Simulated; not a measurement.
## Collinear magnetic orders of VSe2

Wanted: the moments of VSe2 and the energy of each order that was tried.

Main program and level: unnamed code; LDA with U = 3.2 eV on V d; plane-wave spin-polarised DFT, collinear, default PAW files, self-consistent single point.

The database entry behind the starting cell differs from later determinations by our own check (c about 0.5 % long), so it need not match the best structure at ambient conditions.

## 1. The structure

The structure is trigonal, space group P-3m1 (No. 164). Conventional cell: a = 3.355 Å, b = 3.355 Å, c = 6.134 Å, α = 90.00°, β = 90.00°, γ = 120.00°. Nearest to V lie 6 Se at 2.47 Å. Se has 3 V at 2.47 Å nearest. Farther neighbours and most contacts between anions are not listed.

## 2. Run 1 (ferro +)

A self-consistent run from these starting moments shows which magnetic state they lead to.

All moments start parallel, the simplest order.

The input, input.yaml:

```yaml
crystal:
  lattice:
    - [3.355, 0.0, 0.0]
    - [-1.6775, 2.9055152297, 0.0]
    - [0.0, 0.0, 6.134]
  atoms:
    - { symbol: V, position: [0.0, 0.0, 0.0], spin: 2.0 }
    - { symbol: Se, position: [0.3333333333, 0.6666666667, 0.25] }
    - { symbol: Se, position: [0.6666666667, 0.3333333333, 0.75] }
magnetization:
  spin_polarized: true
kpoints:
  mp_grid: { grid: [8, 8, 4] }
hamiltonian:
  xc: lda
  hubbard: { sites: [{ species: V, l: d, u_eff: 3.2 }] }
scf:
  occupations: { method: fermi_dirac, width: 0.05 }
checkpoint:
  write: ground.run
  compress: false
  write_wavefunctions: false
  write_every: 100000
output:
  write_density: true
  write_potential: true
  elf: true
  volumetric_format: npy
```

On the command line:

```bash
> dft run input.yaml --threads 2 --pin off --max-ram 5120MiB --backend cpu --events-out ev --progress --plain --runs-dir out
```

Then come: order 2, typed as antiferro q=(0,1/2,1/2) +−; order 3, typed as antiferro q=(0,0,1/2) +−; start 4: antiferro q=(0,1/2,0) +−; run 5 (antiferro q=(0,1/2,1/2) +−); start 6: ferro +; run 7 (antiferro q=(0,0,1/2) +−); the states side by side; do the couplings give these energies?. Settings of the main run: cutoff 420 eV, 8×8×4 k-mesh, Fermi-Dirac occupations, smearing width 0.05 eV, start orbitals atoms.

In doubt: warnings of the run leave room for a lower electronic state (in some of the runs), so energies may not be the lowest and differences between runs may mislead.

What does the calculation give for the largest site moment in that state?

Of the runs that finished, the antiferromagnetic state from the start «antiferro q=(0,1/2,0) +−» lies lowest, with moments up to 1.46 μB, 1.8 meV a magnetic atom below the next, another antiferromagnetic state. The two lowest states lie so close that the mesh, the functional or spin–orbit coupling could swap them. The moments on V change by no more than 2 % between the orders, so they keep their size.

```
lowest state found                : antiferromagnetic (started as antiferro q=(0,1/2,0) +−)
largest site moment in that state : 1.46 μB
net moment a cell in that state   : 0 μB
next state                        : antiferromagnetic, 1.83 meV a magnetic atom higher
```

Some runs did not keep the orbital occupations they were started from; how far that moves their energies was not tested. The couplings rank the orders otherwise than the self-consistent runs; why was not tested. These are free energies at a smearing of 0.05 eV; extrapolated to zero width the step to the next state is 0.932 meV a magnetic atom.

Wall times in the study that this comes from, which may hold more runs than are used here (LDA+U, spin-polarised, VSe2, cutoff 420 eV), all on 2 threads of Arm Neoverse V1, shared host:

| run | atoms | k-mesh | runs | wall time |
| --- | --- | --- | --- | --- |
| SCF | 3 | 8×8×4 | 2 | 31 s to 2 min each |
| SCF | 6 | 8×4×8 | 2 | 92 s to 1.9 min each |
| SCF | 6 | 8×8×2 | 2 | 28 to 37 s each |
| SCF | 6 | 8×4×4 | 1 | 57 s |
| SCF, exchange couplings and bands, from a saved state | 6 | 8×4×4 | 1 | 42 min |

Each time is that of one step. Some steps read the files of earlier runs, which need not all be listed here.

[Logs and program files are shortened in this print: banners, set-up blocks, solver, clock and traceback lines can be left out without a mark of their own.]

[Logs are printed without paths, hosts, clocks, repeated set-up lines and the standing remarks that a program may print on its own settings, such as how far it seeks lower states.]

[Hosts, paths, dates, database ids (printed as entryN), source tags and the programs' standing remarks are cut or masked in the printed files.]

[Where a cell is said to come from a database of computed structures, the database is the Materials Project.]
